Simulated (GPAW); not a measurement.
# The (100) face of bcc Na (8-atom slab): surface electronic structure, part 5 of 5

How far below the vacuum do the levels of the (100) face of bcc Na (8-atom slab) lie, and where along the normal do they sit?

GPAW 26.7.0; DFT, PBEsol, PAW datasets of GPAW, plane waves, scalar-relativistic.

So far, work function, upper face (eV): step 3 (relaxation) 2.66; step 4 (bands by layer) 2.64; step 5 (before relaxation) 2.63.

**6. Other settings**

This step: DFT, PBEsol, PAW datasets of GPAW, plane waves, scalar-relativistic; changed: PW cutoff = 250, kpts = [13, 13, 1] (GPAW 26.7.0).

Other settings are tried.

The input, run.py:

```python
import json
import numpy as np
from ase import Atoms
from ase.parallel import paropen
from gpaw import GPAW, PW, FermiDirac, Mixer, MixerDif, setup_paths

setup_paths.insert(0, '.')
atoms = Atoms(['Na', 'Na', 'Na', 'Na', 'Na', 'Na', 'Na', 'Na'],
              cell=[[4.282, 0.0, 0.0], [0.0, 4.282, 0.0], [0.0, 0.0, 27.987]],
              scaled_positions=[[1.0, 1.0, 0.763994], [0.5, 0.5, 0.691186], [1.0, 1.0, 0.616213], [0.5, 0.5, 0.53825], [1.0, 1.0, 0.46175], [0.5, 0.5, 0.383785], [1.0, 1.0, 0.308812], [0.5, 0.5, 0.236007]],
              pbc=(True, True, True))
params = dict(mode=PW(250),
              xc='PBEsol',
              kpts={'size': (13, 13, 1), 'gamma': True},
              occupations=FermiDirac(0.05),
              nbands=-18,
              maxiter=200,
              txt='gs.txt',
              mixer=Mixer(0.05, 8, 80))
atoms.calc = calc = GPAW(**params)
atoms.get_potential_energy()
ef = calc.get_fermi_level()
nk, ns = len(calc.get_ibz_k_points()), calc.get_number_of_spins()
out = dict(free=atoms.get_potential_energy(force_consistent=True), ef=ef, nel=calc.get_number_of_electrons(), cell=atoms.cell[:], frac=atoms.get_scaled_positions(wrap=False),
           eig=[[calc.get_eigenvalues(k, s) for k in range(nk)] for s in range(ns)], forces=atoms.get_forces(apply_constraint=False))
out['v'] = calc.get_electrostatic_potential().mean(axis=(0, 1))
dos = calc.dos(shift_fermi_level=False)
e = ef + np.arange(-30, 12, 0.05)
out['e'], out['dos'] = e - ef, dos.raw_dos(e, width=0.15)
with paropen('out.json', 'w') as f:
    json.dump(out, f, default=lambda a: a.tolist())
```

Started as:

```bash
$ gpaw-setup -f PBEsol Na > setup.log
$ OMP_NUM_THREADS=1 mpirun -n 4 gpaw python run.py > run.log
```

Output:

```text
__  _  _
 | _ |_)|_||  |
 |__||  | ||/\| - 26.7.0

units:  Angstrom and eV
cores:  4
OpenMP: True

Versions:

Paths:

Git-hashes:

OMP_NUM_THREADS: 1

Environment variables:
  GPAW_CPUPY:          False
  GPAW_DEBUG:          False
  GPAW_MPI_BACKEND:    cgpaw
  GPAW_MPI_OPTIONS:    None
  GPAW_NO_C_EXTENSION: False
  GPAW_NO_GPU_MPI:     False
  GPAW_TRACE:          False
  GPAW_USE_GPUS:       False

Input parameters:
  mode=PW(ecut=250.0),
  kpts=MonkhorstPack(size=(13, 13, 1), gamma=True),
  maxiter=200,
  mixer=Pulay(name='pulay', nmaxold=8, beta=0.05, weight=80, sigma=0.015, g_ss=None),
  nbands=-18,
  occupations=Occupations(name='fermi-dirac', width=0.05, fixmagmom=False),
  xc=XC(name='PBEsol')

Diagonalizing LCAO Hamiltonian
Converting LCAO to pw mode
    .----------.
   /|          |
  / |          |
 *  |          |
 |  |          |
 |  |          |
 |  |          |
 |  |          |
 |  |          |
 |  |          |
 |  |          |
 Na |          |
 |  |   Na     |
 |  |          |
 |  |          |
 |  |          |
 Na |          |
 |  |   Na     |
 |  |          |
 |  |          |
 |  |          |
 Na |          |
 |  |   Na     |
 |  |          |
 |  |          |
 |  |          |
 |  |          |
 Na |   Na     |
 |  |          |
 |  |          |
 |  |          |
 |  |          |
 |  |          |
 |  |          |
 |  .----------.
 | /          /
 |/          /
 *----------*

Atoms  # Å, Bohr magnetons
|   | symbol |        x |        y |         z |    initial magnetic moments |
|---|--------|----------|----------|-----------|-----------------------------|
| 0 |     Na | 4.282000 | 4.282000 | 21.381900 | ( 0.0000,  0.0000,  0.0000) |
| 1 |     Na | 2.141000 | 2.141000 | 19.344223 | ( 0.0000,  0.0000,  0.0000) |
| 2 |     Na | 4.282000 | 4.282000 | 17.245953 | ( 0.0000,  0.0000,  0.0000) |
| 3 |     Na | 2.141000 | 2.141000 | 15.064003 | ( 0.0000,  0.0000,  0.0000) |
| 4 |     Na | 4.282000 | 4.282000 | 12.922997 | ( 0.0000,  0.0000,  0.0000) |
| 5 |     Na | 2.141000 | 2.141000 | 10.740991 | ( 0.0000,  0.0000,  0.0000) |
| 6 |     Na | 4.282000 | 4.282000 |  8.642721 | ( 0.0000,  0.0000,  0.0000) |
| 7 |     Na | 2.141000 | 2.141000 |  6.605128 | ( 0.0000,  0.0000,  0.0000) |

Unit cell  # Å
| periodic |        x |        y |         z |   lengths |    angles |
|----------|----------|----------|-----------|-----------|-----------|
|      yes | 4.282000 | 0.000000 |  0.000000 |  4.282000 | 90.000000 |
|      yes | 0.000000 | 4.282000 |  0.000000 |  4.282000 | 90.000000 |
|      yes | 0.000000 | 0.000000 | 27.987000 | 27.987000 | 90.000000 |

Number of symmetries: 8
Symmetry operations  # r_c * U_cc + t_c -> r_c
|   | kind |            matrix            |
|---|------|------------------------------|
| 0 |  E   |  1, 0, 0,  0, 1, 0,  0, 0, 1 |
| 1 |  σ   |  1, 0, 0,  0,-1, 0,  0, 0, 1 |
| 2 |  σ   |  0, 1, 0,  1, 0, 0,  0, 0, 1 |
| 3 |  C4  |  0, 1, 0, -1, 0, 0,  0, 0, 1 |
| 4 |  C4  |  0,-1, 0,  1, 0, 0,  0, 0, 1 |
| 5 |  σ   |  0,-1, 0, -1, 0, 0,  0, 0, 1 |
| 6 |  σ   | -1, 0, 0,  0, 1, 0,  0, 0, 1 |
| 7 |  C2  | -1, 0, 0,  0,-1, 0,  0, 0, 1 |

BZ-sampling:
  Number of BZ points: 169
  Number of IBZ points: 28

  Monkhorst-Pack size: [13, 13, 1]
  Monkhorst-Pack shift: [0, 0, 0]

K-points  # in reciprocal-cell coordinates
|     |                                coordinates |     weight |
|-----|--------------------------------------------|------------|
|   0 | (  0.00000000,   0.00000000,   0.00000000) | 0.00591716 |
|   1 | (  0.07692308,   0.00000000,   0.00000000) | 0.02366864 |
|   2 | (  0.07692308,   0.07692308,   0.00000000) | 0.02366864 |
|   3 | (  0.15384615,   0.00000000,   0.00000000) | 0.02366864 |
|   4 | (  0.15384615,   0.07692308,   0.00000000) | 0.04733728 |
|   5 | (  0.15384615,   0.15384615,   0.00000000) | 0.02366864 |
|   6 | (  0.23076923,   0.00000000,   0.00000000) | 0.02366864 |
|   7 | (  0.23076923,   0.07692308,   0.00000000) | 0.04733728 |
|   8 | (  0.23076923,   0.15384615,   0.00000000) | 0.04733728 |
|   9 | (  0.23076923,   0.23076923,   0.00000000) | 0.02366864 |
| ... |                                            |            |
|  27 | (  0.46153846,   0.46153846,   0.00000000) | 0.02366864 |

Plane wave coefficients: 4651
Cutoff: 250.0 eV

Spin-components: 1 (collinear spins)
Bands:           46
Projectors:      40
Spin-degeneracy: 2
Datatype:        complex128

  Storage: CPU
  Wave functions: 95_476_864 bytes (23_869_216 per core)
  Projectors: 45_662_848 bytes (11_415_712 per core)

Parallelization:
  kpt:    4
  domain: 1
  band:   1

Density:
  Valence electrons: 56.0
  Components: 1
  Grid points: [ 16  16 105]
  Charge: 0.0  # |e|

Potential:
  Grid points: [ 16  16 105]

species:
  Na:
    name:    Sodium
    Z:       11.0
    valence: 7
    core:    4
    charge:  0.0  # [|e|]
    compensation charges:
      type: gauss
      rc: 0.37  # [Å]
      lmax: 2
    cutoffs:
      filter: 2.17  # [Å]
      core: 2.59  # [Å]
    projectors
    | kind |    occ | energy [eV] | rcut [Å] |
    |------|--------|-------------|----------|
    |   3s |  1.000 |      -2.705 |    1.201 |
    |   2p |  6.000 |     -28.654 |    1.217 |
    |   3p |  0.000 |      -0.730 |    1.217 |
    |    s |        |      24.506 |    1.201 |
    |    d |        |       0.000 |    1.238 |

    Using partial waves for Na as LCAO basis

Reference energy: -35263.860166  # eV

eigensolver:
  PPCG
  Converge bands: occupied
  niter=2

density mixing:
  Pulay-Mixer
  Linear mixing parameters: 0.05
  Old densities: 8
  Fourier metric: weight=80, sigma=0.015

occupation numbers:
  Fermi-Dirac:
    width: 0.0500  # eV

poisson solver:
  ecut: 2000.0  # eV

xc functional:
  name: PBEsol with 2 nearest neighbor stencil

Initialization done in: 2.291 s

convergence criteria:
- Maximum [total energy] change in last 3 cyles: 0.0005 eV / valence electron
- Maximum integral of absolute [dens]ity change: 0.0001 electrons / valence electron
- Maximum integral of absolute [eigenst]ate change: 4e-08 eV^2 / valence electron
maximum number of iterations: 200

SCF iterations
|iter     |     time |      energy | eigst |  dens |
|---------|----------|-------------|-------|-------|
|iter:   1|       0s |  -10.319905 | -1.39 |       |
|iter:   2|       3s |  -10.251968 | -2.51 | -1.53 |
|iter:   3|       5s |  -10.230912 | -3.70 | -1.61 |
|iter:   4|       7s |  -10.182841 | -3.44 | -1.64 |
|iter:   5|       9s |  -10.167673 | -3.72 | -1.83 |
|iter:   6|      12s |  -10.167425c| -3.61 | -2.06 |
|iter:   7|      14s |  -10.164320c| -4.54 | -2.40 |
|iter:   8|      17s |  -10.164016c| -5.28 | -2.83 |
|iter:   9|      19s |  -10.164023c| -6.28 | -3.11 |
|iter:  10|      21s |  -10.163842c| -4.86 | -3.12 |
|iter:  11|      23s |  -10.163811c| -6.54 | -3.62 |
|iter:  12|      26s |  -10.163813c| -7.36 | -4.05c|
|iter:  13|      28s |  -10.163817c| -7.56c| -4.24c|

Converged in 13 steps
SCF loop duration: 29.729 s (2.287 s/step)
Energy contributions relative to reference atoms: (reference = -35263.860166)

Energy contributions:
  Kinetic:           7.408938
  Coulomb:          -6.960903
  Zero:              0.113438
  External:          0.000000
  Xc:              -10.709342
  Entropy:          -0.031894
  Spinorbit:         0.000000
  ----------------------------
  Free energy:     -10.179765
  Extrapolated:    -10.163817

dipole moment: (-16.072989, -16.072989, -0.000220)  # |e|*Ang

Fermi level: -0.883
Eigenvalues  # (at kpt = [0.000, 0.000, 0.000])
| band index |      eig [eV] | occ [0-2] |
|------------|---------------|-----------|
|          0 |       -26.176 |     2.000 |
|        ... |               |           |
|         21 |       -25.761 |     2.000 |
|         22 |       -25.760 |     2.000 |
|         23 |       -25.760 |     2.000 |
|         24 |        -3.974 |     2.000 |
|         25 |        -3.695 |     2.000 |
|         26 |        -3.177 |     2.000 |
|         27 |        -2.461 |     2.000 |
|         28 |        -1.638 |     2.000 |
|         29 |        -0.754 |     0.141 |
|         30 |         0.109 |     0.000 |
|         31 |         1.022 |     0.000 |
|         32 |         1.439 |     0.000 |
|         33 |         2.591 |     0.000 |
|         34 |         2.630 |     0.000 |
|         35 |         3.864 |     0.000 |
|         36 |         3.864 |     0.000 |
|        ... |               |           |
|         45 |         5.465 |     0.000 |

No gap
No difference between direct/indirect transitions

Forces  # eV/Ang
|        x |       y |        z |
|----------|---------|----------|
| -0.00000 | 0.00000 | -0.01527 |  # Na   0
|  0.00000 | 0.00000 | -0.03695 |  # Na   1
|  0.00000 | 0.00000 | -0.02233 |  # Na   2
|  0.00000 | 0.00000 |  0.01763 |  # Na   3
|  0.00000 | 0.00000 | -0.01762 |  # Na   4
|  0.00000 | 0.00000 |  0.02233 |  # Na   5
|  0.00000 | 0.00000 |  0.03696 |  # Na   6
|  0.00000 | 0.00000 |  0.01524 |  # Na   7

Force computation time: 0.347  # s
```

Wall time 35 s (4 MPI ranks of Intel Xeon Platinum 8259CL at 2.50GHz (Skylake/Cascade Lake), shared host); 2.3 min of CPU time.

The run finished with changed settings (PW cutoff = 250 and kpts = [13, 13, 1]); it serves as a test.

Side by side:

| quantity | this run | sound run | difference |
| --- | --- | --- | --- |
| free energy (eV) | -10.180 | -10.712 | 0.532 |
| Fermi energy (eV) | -0.88286 | -0.91159 | 0.0287 |
| work function, upper face (eV) | 2.621 | 2.6392 | -0.0182 |
| work function, lower face (eV) | 2.621 | 2.6392 | -0.0182 |
| DOS at the Fermi level (states/eV/cell) | 3.892 | 4.442 | -0.550 |

The two runs differ clearly in the free energy: -10.2 eV against -10.7 eV.

**7. Summary of results**

| Property | Result |
| --- | --- |
| work function | 2.64 eV |

What this shows: The Fermi level of the (100) face of bcc Na (8-atom slab) lies 2.64 eV below the vacuum. No level with weight over 0.3 between −3.0 and 3.0 eV at the labelled points has over 36 % of its weight in the top region and under 6 % in the middle, the test used here for a surface state; levels near these limits can still be surface states of a thicker slab. With the starting positions, the work function stays within 0.02 eV. Small or evenly spaced maxima in the DOS and spectra can be ripples of the k-mesh or the slab's few quantum-well levels.

[Logs are printed without paths, hosts, clocks, repeated set-up lines and the standing remarks that a program may print on its own settings, such as how far it seeks lower states.]

[Hosts, paths, dates, database ids (printed as entryN), source tags and the programs' standing remarks are cut or masked in the printed files.]

[Maps of the electrostatic potential energy from the unnamed code leave out the sawtooth potential of an applied field or a dipole correction, so their vacuum need not be flat; work functions include it.]
